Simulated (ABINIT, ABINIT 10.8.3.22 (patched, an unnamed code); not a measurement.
**CaS (Oldhamite): changed settings of a GW run in ABINIT**

Aim: change inputs of a GW run on CaS (Oldhamite) and see what moves.

Main program and level: ABINIT 10.8.3.22 (patched build); LDA and many-body steps on it, plane waves.

The database entry behind the starting cell differs from later determinations by our own check (0.1 to 0.3 % short, probably kX units), so it need not match the best structure at ambient conditions.

### 1. Set-up

Symmetry: Fm-3m, No. 225, cubic system. Conventional cell: a = 5.686 Å, b = 5.686 Å, c = 5.686 Å, α = 90.00°, β = 90.00°, γ = 90.00°. Nearest to Ca lie 6 S at 2.84 Å. S has 6 Ca at 2.84 Å nearest. Farther neighbours and most contacts between anions are not listed.

The cell and positions come from the Crystallography Open Database and are kept as given unless a step says otherwise.

### 2. Screening, 4×4×4 mesh, 50 bands, screening to 114.3 eV

This step: ABINIT 10.8.3.22 (patched build); RPA screening on LDA, plane waves, norm-conserving pseudopotentials.

The RPA dielectric matrix is built and inverted for each q.

run.abi

```
acell 3*1.0 Angstrom
rprim 
  -0.000000000000 2.843000000000 2.843000000000
  2.843000000000 -0.000000000000 2.843000000000
  2.843000000000 2.843000000000 -0.000000000000
ntypat 2
znucl 20 16
natom 2
typat 1 2
xred 
  0.000000000000 0.000000000000 0.000000000000
  0.500000000000 0.500000000000 0.500000000000
pp_dirpath "pseudos"
pseudos "Ca.upf, S.upf"
ecut 30
ngkpt 4 4 4
nshiftk 1
shiftk 0 0 0
kptopt 1
chksymbreak 0
istwfk *1
occopt 1
irdwfk 1
optdriver 3
nband 50
ecuteps 4.2
inclvkb 2
awtr 1
symchi 1
indata_prefix "in"
outdata_prefix "out"
tmpdata_prefix "tmp"
```

Command:

```
$ abinit run.abi > log
```

The log of the run:

```text
.Version 10.8.3.22 of ABINIT. v10.8.2 released Aug 2026.

 Symmetries : space group Fm -3 m (#225); Bravais cF (face-center cubic)
[... echo of the input left out ...]
== DATASET  1 ==================================================================
-   mpi_nproc: 1, omp_nthreads: -1 (-1 if OMP is not activated)

--- !DatasetInfo
iteration_state: {dtset: 1, }
dimensions: {natom: 2, nkpt: 8, mband: 50, nsppol: 1, nspinor: 1, nspden: 1, mpw: 2468, }
cutoff_energies: {ecut:  30.0, pawecutdg:  -1.0, }
electrons: {nelect:   1.60000000E+01, charge:   0.00000000E+00, occopt:   1.00000000E+00, tsmear:   1.00000000E-02, }

 SCREENING: Calculation of the susceptibility and dielectric matrices

 Based on a program developped by R.W. Godby, V. Olevano, G. Onida, and L. Reining.
 Incorporated in ABINIT by V. Olevano, G.-M. Rignanese, and M. Torrent.
.Using double precision arithmetic ; gwpc =  8

[... cell and pseudopotentials left out ...]
--------------------------------------------------------------------------------

 ==== K-mesh for the wavefunctions ====
 Number of points in the irreducible wedge :     8
[... list of points left out ...]
 Together with 48 symmetry operations and time-reversal symmetry
 yields    64 points in the full Brillouin Zone.

 ==== Q-mesh for the screening function ====
 Number of points in the irreducible wedge :     8
[... list of points left out ...]
 Together with 48 symmetry operations and time-reversal symmetry
 yields    64 points in the full Brillouin Zone.

 setmesh: FFT mesh size selected  =    25x   25x   25
          total number of points  =        15625

 vcoul_init : cutoff-mode = AUXILIARY_FUNCTION
 q-points for optical limit:   1
     1)      0.000010    0.000020    0.000030

- screening: taking advantage of time-reversal symmetry
- Maximum band index for partially occupied states nbvw = 8
- Remaining bands to be divided among processors   nbcw = 42
- Number of bands treated by each node ~42

 Number of electrons calculated from density =   16.0000; Expected =   16.0000
 average of density, n =  0.051590
 r_s =    1.6664
 omega_plasma =   21.9097 [eV]

 calculating chi0 at frequencies [eV] :
  1    0.000000E+00    0.000000E+00
  2    0.000000E+00    2.190973E+01

--------------------------------------------------------------------------------
  q-point number  1        q = ( 0.000000, 0.000000, 0.000000) [r.l.u.]
--------------------------------------------------------------------------------
[... chi0 elements left out ...]
 For q-point:  0.000010 0.000020 0.000030
  dielectric constant =   5.4187
  dielectric constant without local fields =   6.3226

  Average fulfillment of the sum rule on Im[epsilon] for q-point    1 :     57.58  [%]
[... wings left out ...]
  q-point number  2        q = ( 0.250000, 0.000000, 0.000000) [r.l.u.]
--------------------------------------------------------------------------------
[... chi0 elements left out ...]
  Average fulfillment of the sum rule on Im[epsilon] for q-point    2 :     71.50  [%]

 [... 6 further q-points ...]
```

It took 13 s on 1 MPI rank of Arm Neoverse V2, shared host; peak memory 0.19 GiB.

This step gave:

```
ε∞ with local fields, on this mesh, along the program's q direction : 5.419
the same without local fields                                       : 6.323
plasma frequency                                                    : 21.91 eV
plane waves in the screening matrix                                 : 137
```

Local fields lower ε∞ by 14 %. On a Γ-centred mesh this coarse the value itself is usually too large, while a short band sum pulls it down.

### 3. Base

The self-energy is evaluated for the states that the input lists, and the levels follow from it, in one-shot runs by the linearised quasiparticle equation.

This step: G0W0 on LDA, plane waves, norm-conserving pseudopotentials.

run.abi, as its differences from that of step 2:

```diff
@@ -23,8 +23,17 @@
 irdwfk 1
-optdriver 3
+optdriver 4
 nband 50
+gwcalctyp 0
+ecutsigx 30
+symsigma 1
+nkptgw 2
+kptgw 
+  0.0000000000 0.0000000000 0.0000000000
+  0.5000000000 0.5000000000 0.0000000000
+bdgw 
+  6 12
+  7 10
 ecuteps 4.2
-inclvkb 2
-awtr 1
-symchi 1
+irdscr 1
+ppmodel 1
 indata_prefix "in"
```

Command:

```
$ abinit run.abi > log
```

The log of the run:

```text
.Version 10.8.3.22 of ABINIT. v10.8.2 released Aug 2026.

 Symmetries : space group Fm -3 m (#225); Bravais cF (face-center cubic)
[... echo of the input left out ...]
== DATASET  1 ==================================================================
-   mpi_nproc: 1, omp_nthreads: -1 (-1 if OMP is not activated)

--- !DatasetInfo
iteration_state: {dtset: 1, }
dimensions: {natom: 2, nkpt: 8, mband: 50, nsppol: 1, nspinor: 1, nspden: 1, mpw: 2468, }
cutoff_energies: {ecut:  30.0, pawecutdg:  -1.0, }
electrons: {nelect:   1.60000000E+01, charge:   0.00000000E+00, occopt:   1.00000000E+00, tsmear:   1.00000000E-02, }

 SIGMA: Calculation of the GW corrections

 Based on a program developped by R.W. Godby, V. Olevano, G. Onida, and L. Reining.
 Incorporated in ABINIT by V. Olevano, G.-M. Rignanese, and M. Torrent.
.Using double precision arithmetic ; gwpc =  8

[... cell and pseudopotentials left out ...]
--------------------------------------------------------------------------------

 ==== K-mesh for the wavefunctions ====
 Number of points in the irreducible wedge :     8
[... list of points left out ...]
 Together with 48 symmetry operations and time-reversal symmetry
 yields    64 points in the full Brillouin Zone.

 ==== Q-mesh for screening function ====
 Number of points in the irreducible wedge :     8
[... list of points left out ...]
 Together with 48 symmetry operations and time-reversal symmetry
 yields    64 points in the full Brillouin Zone.

 vcoul_init : cutoff-mode = AUXILIARY_FUNCTION
 q-points for optical limit:   1
     1)      0.000010    0.000020    0.000030
 setmesh: FFT mesh size selected  =    40x   40x   40
          total number of points  =        64000

 Number of electrons calculated from density =   16.0000; Expected =   16.0000
 average of density, n =  0.051590
 r_s =    1.6664
 omega_plasma =   21.9097 [eV]

 === KS Band Gaps ===
  >>>> For spin  1
   Minimum direct gap =   2.9650 [eV], located at k-point      :   0.5000  0.5000  0.0000
   Fundamental gap    =   2.1409 [eV], Top of valence bands at :   0.0000  0.0000  0.0000
                                       Bottom of conduction at :   0.5000  0.5000  0.0000
 SIGMA fundamental parameters:
 PLASMON POLE MODEL  1
 number of plane-waves for SigmaX                 2421
 number of plane-waves for SigmaC and W            137
 number of plane-waves for wavefunctions          2421
 number of bands                                    50
 number of independent spin polarizations            1
 number of spinorial components                      1
 number of k-points in IBZ                           8
 number of q-points in IBZ                           8
 number of symmetry operations                      48
 number of k-points in BZ                           64
 number of q-points in BZ                           64
 number of frequencies for dSigma/dE                 9
 frequency step for dSigma/dE [eV]                0.25
 number of omega for Sigma on real axis              0
 max omega for Sigma on real axis  [eV]           0.00
 zcut for avoiding poles [eV]                     0.10

 EPSILON^-1 parameters (SCR file):
 dimension of the eps^-1 matrix on file            137
 dimension of the eps^-1 matrix used               137
 number of plane-waves for wavefunctions          2421
 number of bands                                    50
 number of q-points in IBZ                           8
 number of frequencies                               2
 number of real frequencies                          1
 number of imag frequencies                          1

 matrix elements of self-energy operator (all in [eV])

 Perturbative Calculation

--- !SelfEnergy_ee
iteration_state: {dtset: 1, }
kpoint     : [   0.000,    0.000,    0.000, ]
spin       : 1
KS_gap     :    3.902
QP_gap     :    5.459
Delta_QP_KS:    1.556
data: !SigmaeeData |
     Band     E0 <VxcDFT>   SigX SigC(E0)      Z dSigC/dE  Sig(E)    E-E0       E
        6   4.004 -13.024 -16.098   2.136   0.784  -0.276 -13.759  -0.735   3.268
        7   4.004 -13.024 -16.098   2.136   0.784  -0.276 -13.759  -0.735   3.268
        8   4.004 -13.024 -16.098   2.136   0.784  -0.276 -13.759  -0.735   3.268
        9   7.906  -9.868  -5.092  -3.769   0.816  -0.226  -9.047   0.821   8.727
       10   7.968 -12.379  -6.169  -4.034   0.809  -0.236 -10.618   1.762   9.730
       11   7.968 -12.379  -6.169  -4.034   0.809  -0.236 -10.618   1.762   9.730
       12   7.968 -12.379  -6.169  -4.034   0.809  -0.236 -10.618   1.762   9.730

--- !SelfEnergy_ee
iteration_state: {dtset: 1, }
kpoint     : [   0.500,    0.500,    0.000, ]
spin       : 1
KS_gap     :    2.965
QP_gap     :    5.050
Delta_QP_KS:    2.085
data: !SigmaeeData |
     Band     E0 <VxcDFT>   SigX SigC(E0)      Z dSigC/dE  Sig(E)    E-E0       E
        7   3.180 -12.597 -15.985   2.343   0.781  -0.280 -13.413  -0.816   2.364
        8   3.180 -12.597 -15.985   2.343   0.781  -0.280 -13.413  -0.816   2.364
        9   6.144 -10.499  -5.428  -3.519   0.818  -0.222  -9.229   1.269   7.414
       10   9.468 -15.088  -8.111  -4.120   0.803  -0.245 -12.794   2.294  11.762

== END DATASET(S) ==============================================================
================================================================================

 -outvars: echo values of variables after computation  --------
           etotal      0.0000000000E+00
            nband          50
             nkpt           8
          spgroup         225
 [... the other variables as echoed above ...]

 Calculation completed.
```

Wall time 6.3 s (1 MPI rank); peak memory 0.2 GiB.

Numbers from this step:

```yaml
g0w0_gap_on_the_points_computed: 4.146 eV
starting_gap_on_the_mesh: 2.141 eV
k_of_the_valence_top: 0, 0, 0
k_of_the_conduction_bottom: 0.5, 0.5, 0
z_at_the_valence_top: 0.784
z_at_the_conduction_bottom: 0.818
least_direct_g0w0_gap_on_the_computed_points: 5.05 eV
```

The gap on the mesh goes from 2.14 eV to 4.15 eV, a correction of +2.01 eV.

### 4. No symmetry in the self-energy

run.abi, as its differences from that of step 3:

```diff
@@ -27,3 +27,3 @@
 ecutsigx 30
-symsigma 1
+symsigma 0
 nkptgw 2
```

Command:

```
$ abinit run.abi > log
```

The log of the run:

```text
.Version 10.8.3.22 of ABINIT. v10.8.2 released Aug 2026.

 Symmetries : space group Fm -3 m (#225); Bravais cF (face-center cubic)
[... echo of the input left out ...]
== DATASET  1 ==================================================================
-   mpi_nproc: 1, omp_nthreads: -1 (-1 if OMP is not activated)

--- !DatasetInfo
iteration_state: {dtset: 1, }
dimensions: {natom: 2, nkpt: 8, mband: 50, nsppol: 1, nspinor: 1, nspden: 1, mpw: 2468, }
cutoff_energies: {ecut:  30.0, pawecutdg:  -1.0, }
electrons: {nelect:   1.60000000E+01, charge:   0.00000000E+00, occopt:   1.00000000E+00, tsmear:   1.00000000E-02, }

 SIGMA: Calculation of the GW corrections

 Based on a program developped by R.W. Godby, V. Olevano, G. Onida, and L. Reining.
 Incorporated in ABINIT by V. Olevano, G.-M. Rignanese, and M. Torrent.
.Using double precision arithmetic ; gwpc =  8

[... cell and pseudopotentials left out ...]
--------------------------------------------------------------------------------

 ==== K-mesh for the wavefunctions ====
 Number of points in the irreducible wedge :     8
[... list of points left out ...]
 Together with 48 symmetry operations and time-reversal symmetry
 yields    64 points in the full Brillouin Zone.

 ==== Q-mesh for screening function ====
 Number of points in the irreducible wedge :     8
[... list of points left out ...]
 Together with 48 symmetry operations and time-reversal symmetry
 yields    64 points in the full Brillouin Zone.

 vcoul_init : cutoff-mode = AUXILIARY_FUNCTION
 q-points for optical limit:   1
     1)      0.000010    0.000020    0.000030
 setmesh: FFT mesh size selected  =    40x   40x   40
          total number of points  =        64000

 Number of electrons calculated from density =   16.0000; Expected =   16.0000
[...]
number of omega for Sigma on real axis              0
 max omega for Sigma on real axis  [eV]           0.00
 zcut for avoiding poles [eV]                     0.10

 EPSILON^-1 parameters (SCR file):
 dimension of the eps^-1 matrix on file            137
 dimension of the eps^-1 matrix used               137
 number of plane-waves for wavefunctions          2421
 number of bands                                    50
 number of q-points in IBZ                           8
 number of frequencies                               2
 number of real frequencies                          1
 number of imag frequencies                          1

 matrix elements of self-energy operator (all in [eV])

 Perturbative Calculation

--- !SelfEnergy_ee
iteration_state: {dtset: 1, }
kpoint     : [   0.000,    0.000,    0.000, ]
spin       : 1
KS_gap     :    3.902
QP_gap     :    5.459
Delta_QP_KS:    1.556
data: !SigmaeeData |
     Band     E0 <VxcDFT>   SigX SigC(E0)      Z dSigC/dE  Sig(E)    E-E0       E
        6   4.004 -13.024 -16.098   2.136   0.784  -0.276 -13.759  -0.735   3.268
        7   4.004 -13.024 -16.098   2.136   0.784  -0.276 -13.759  -0.735   3.268
        8   4.004 -13.024 -16.098   2.137   0.784  -0.276 -13.759  -0.735   3.269
[...]
--- !SelfEnergy_ee
iteration_state: {dtset: 1, }
kpoint     : [   0.500,    0.500,    0.000, ]
spin       : 1
KS_gap     :    2.965
QP_gap     :    5.050
Delta_QP_KS:    2.085
data: !SigmaeeData |
     Band     E0 <VxcDFT>   SigX SigC(E0)      Z dSigC/dE  Sig(E)    E-E0       E
[...]
9   6.144 -10.499  -5.428  -3.519   0.818  -0.222  -9.229   1.269   7.414
       10   9.468 -15.088  -8.111  -4.120   0.803  -0.245 -12.794   2.294  11.762

== END DATASET(S) ==============================================================
================================================================================

 -outvars: echo values of variables after computation  --------
           etotal      0.0000000000E+00
            nband          50
             nkpt           8
          spgroup         225
 [... the other variables as echoed above ...]

 Calculation completed.
```

Wall time 34 s (1 MPI rank); peak memory 0.2 GiB.

This step gave:

```
G0W0 gap on the points computed              : 4.145 eV
starting gap on the mesh                     : 2.141 eV
k of the valence top                         : 0, 0, 0
k of the conduction bottom                   : 0.5, 0.5, 0
Z at the valence top                         : 0.784
Z at the conduction bottom                   : 0.818
least direct G0W0 gap on the computed points : 5.05 eV
```

Against G0W0 in ABINIT (4×4×4 mesh, 50 bands, screening to 114.3 eV, Godby-Needs plasmon pole), the gap moves by −0.001 eV.

### 5. Exchange cutoff of one hartree

run.abi, as its differences from that of step 4:

```diff
@@ -26,4 +26,4 @@
 gwcalctyp 0
-ecutsigx 30
-symsigma 0
+ecutsigx 1
+symsigma 1
 nkptgw 2
```

Command:

```
$ abinit run.abi > log
```

The log of the run:

```text
.Version 10.8.3.22 of ABINIT. v10.8.2 released Aug 2026.

 Symmetries : space group Fm -3 m (#225); Bravais cF (face-center cubic)
[... echo of the input left out ...]
== DATASET  1 ==================================================================
-   mpi_nproc: 1, omp_nthreads: -1 (-1 if OMP is not activated)

--- !DatasetInfo
iteration_state: {dtset: 1, }
dimensions: {natom: 2, nkpt: 8, mband: 50, nsppol: 1, nspinor: 1, nspden: 1, mpw: 2468, }
cutoff_energies: {ecut:  30.0, pawecutdg:  -1.0, }
electrons: {nelect:   1.60000000E+01, charge:   0.00000000E+00, occopt:   1.00000000E+00, tsmear:   1.00000000E-02, }

 SIGMA: Calculation of the GW corrections

 Based on a program developped by R.W. Godby, V. Olevano, G. Onida, and L. Reining.
 Incorporated in ABINIT by V. Olevano, G.-M. Rignanese, and M. Torrent.
.Using double precision arithmetic ; gwpc =  8

[... cell and pseudopotentials left out ...]
--------------------------------------------------------------------------------

 ==== K-mesh for the wavefunctions ====
 Number of points in the irreducible wedge :     8
[... list of points left out ...]
 Together with 48 symmetry operations and time-reversal symmetry
 yields    64 points in the full Brillouin Zone.

 ==== Q-mesh for screening function ====
 Number of points in the irreducible wedge :     8
[... list of points left out ...]
 Together with 48 symmetry operations and time-reversal symmetry
 yields    64 points in the full Brillouin Zone.

 vcoul_init : cutoff-mode = AUXILIARY_FUNCTION
 q-points for optical limit:   1
     1)      0.000010    0.000020    0.000030
 setmesh: FFT mesh size selected  =    24x   24x   24
          total number of points  =        13824

 Number of electrons calculated from density =   16.0000; Expected =   16.0000
[...]
number of omega for Sigma on real axis              0
 max omega for Sigma on real axis  [eV]           0.00
 zcut for avoiding poles [eV]                     0.10

 EPSILON^-1 parameters (SCR file):
 dimension of the eps^-1 matrix on file            137
 dimension of the eps^-1 matrix used                15
 number of plane-waves for wavefunctions          2421
 number of bands                                    50
 number of q-points in IBZ                           8
 number of frequencies                               2
 number of real frequencies                          1
 number of imag frequencies                          1

 matrix elements of self-energy operator (all in [eV])

 Perturbative Calculation

--- !SelfEnergy_ee
iteration_state: {dtset: 1, }
kpoint     : [   0.000,    0.000,    0.000, ]
spin       : 1
KS_gap     :    3.902
QP_gap     :    4.772
Delta_QP_KS:    0.869
data: !SigmaeeData |
     Band     E0 <VxcDFT>   SigX SigC(E0)      Z dSigC/dE  Sig(E)    E-E0       E
        6   4.004 -13.024 -13.432   2.438   0.807  -0.239 -11.386   1.638   5.642
        7   4.004 -13.024 -13.432   2.438   0.807  -0.239 -11.386   1.638   5.642
        8   4.004 -13.024 -13.432   2.438   0.807  -0.239 -11.386   1.638   5.642
[...]
--- !SelfEnergy_ee
iteration_state: {dtset: 1, }
kpoint     : [   0.500,    0.500,    0.000, ]
spin       : 1
KS_gap     :    2.965
QP_gap     :    4.528
Delta_QP_KS:    1.563
data: !SigmaeeData |
     Band     E0 <VxcDFT>   SigX SigC(E0)      Z dSigC/dE  Sig(E)    E-E0       E
[...]
9   6.144 -10.499  -3.412  -3.558   0.823  -0.215  -7.594   2.905   9.050
       10   9.468 -15.088  -3.498  -4.009   0.814  -0.228  -8.916   6.172  15.640

== END DATASET(S) ==============================================================
================================================================================

 -outvars: echo values of variables after computation  --------
           etotal      0.0000000000E+00
            nband          50
             nkpt           8
          spgroup         225
 [... the other variables as echoed above ...]

 Calculation completed.
```

Run time: 2.2 s. Hardware: 1 MPI rank; peak memory 0.16 GiB.

The run ended normally, though the input holds a fault or crude settings.

The fault put into this input: exchange cutoff of one hartree. It printed a gap of 3.41 eV, an artefact of the input.

### 6. The runs together

Times are wall times on 1 MPI rank of Arm Neoverse V2, shared host, good to a factor of about two. A run's time includes the screening step that it read.

```
                           run   mesh  bands  screening cutoff (eV)  DFT gap (eV)  gap on the mesh (eV)  direct (eV)  ε∞ used  time
                          base  4×4×4     50                  114.3         2.141                 4.146        5.050     5.42  19 s
no symmetry in the self-energy  4×4×4     50                  114.3         2.141                 4.145        5.050     5.42  48 s
```

### 7. Results

```
base                           : 4.146 eV
no symmetry in the self-energy : 4.145 eV
known limits                   : not at the basis limit; coarse k mesh
```

No symmetry in the self-energy: −0.001 eV against base (keys changed: symsigma). Bands and cutoff are finite, so the gap is not at the basis limit. The miss can reach some tenths of an eV and take either sign; the mesh is an error of its own. In the G0W0 runs levels were corrected at 2 k points alone, so a gap called «on the mesh» is the least over those, and an edge elsewhere would be missed. The 4×4×4 mesh is coarse for this cell, which bears on the long-range parts of exchange and screening.

[Paths, hosts, dates, memory and timing lines, banners, echoed tables and standing remarks are left out of the program output.]

[Logs are printed without paths, hosts, clocks, repeated set-up lines and the standing remarks that a program may print on its own settings, such as how far it seeks lower states.]

[Runs of the session that timed out or met a known fault of the program may be left out.]

[Hosts, paths, dates, database ids (printed as entryN), source tags and the programs' standing remarks are cut or masked in the printed files.]

[G0W0 gaps are taken among the corrected bands and points alone; a level outside them can change the order at an edge.]

[Where the unnamed code stands beside ABINIT at settings called matched, ABINIT's density can come from a denser mesh and the files from another edition; pairs whose starting gaps differed by over 0.03 eV were left out, so agreement reads better than it is.]
